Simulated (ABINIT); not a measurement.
An input for ABINIT 10.8.3 (Cs2SnI6 (Fm-3m)):

```
acell 3*1.0 Angstrom
rprim 
  -0.000000000000 5.813800000000 5.813800000000
  5.813800000000 -0.000000000000 5.813800000000
  5.813800000000 5.813800000000 -0.000000000000
ntypat 3
znucl 55 50 53
natom 9
typat 1 1 2 3 3 3 3 3 3
xred 
  0.250000000000 0.250000000000 0.250000000000
  0.750000000000 0.750000000000 0.750000000000
  0.000000000000 0.000000000000 0.000000000000
  0.754640000000 0.245360000000 0.245360000000
  0.245360000000 0.754640000000 0.245360000000
  0.245360000000 0.754640000000 0.754640000000
  0.754640000000 0.245360000000 0.754640000000
  0.245360000000 0.245360000000 0.754640000000
  0.754640000000 0.754640000000 0.245360000000
pp_dirpath "pseudos"
pseudos "Cs.upf, Sn.upf, I.upf"
ecut 38
ngkpt 2 2 2
nshiftk 1
shiftk 0 0 0
kptopt 1
chksymbreak 0
istwfk *1
occopt 1
irdwfk 1
optdriver 99
bs_calctype 1
mbpt_sciss 1.167 eV
bs_loband 80
nband 97
bs_exchange_term 1
bs_coulomb_term 11
bs_coupling 1
bs_algorithm 1
bs_freq_mesh 0 5 0.05 eV
zcut 0.15 eV
ecuteps 3
ecutwfn 19
inclvkb 2
irdscr 1
indata_prefix "in"
outdata_prefix "out"
tmpdata_prefix "tmp"
```

```sh
OMP_NUM_THREADS=1 mpirun -n 4 abinit run.abi > log
```

Q: How long will it take on 4 MPI ranks of Arm Neoverse V2, shared host, and how much memory?

It took 54 s; on shared hardware allow 27 s to 1.8 min. Peak host memory was 1.7 GiB.

The matrix is small, so building the kernel's matrix elements and any screening outweighs its diagonalisation.

[Paths, hosts, dates, memory and timing lines, banners, echoed tables and standing remarks are left out of the program output.]

[Logs are printed without paths, hosts, clocks, repeated set-up lines and the standing remarks that a program may print on its own settings, such as how far it seeks lower states.]

[Runs of the session that timed out or met a known fault of the program may be left out.]

[Hosts, paths, dates, database ids (printed as entryN), source tags and the programs' standing remarks are cut or masked in the printed files.]

[G0W0 gaps are taken among the corrected bands and points alone; a level outside them can change the order at an edge.]

[Where the unnamed code stands beside ABINIT at settings called matched, ABINIT's density can come from a denser mesh and the files from another edition; pairs whose starting gaps differed by over 0.03 eV were left out, so agreement reads better than it is.]
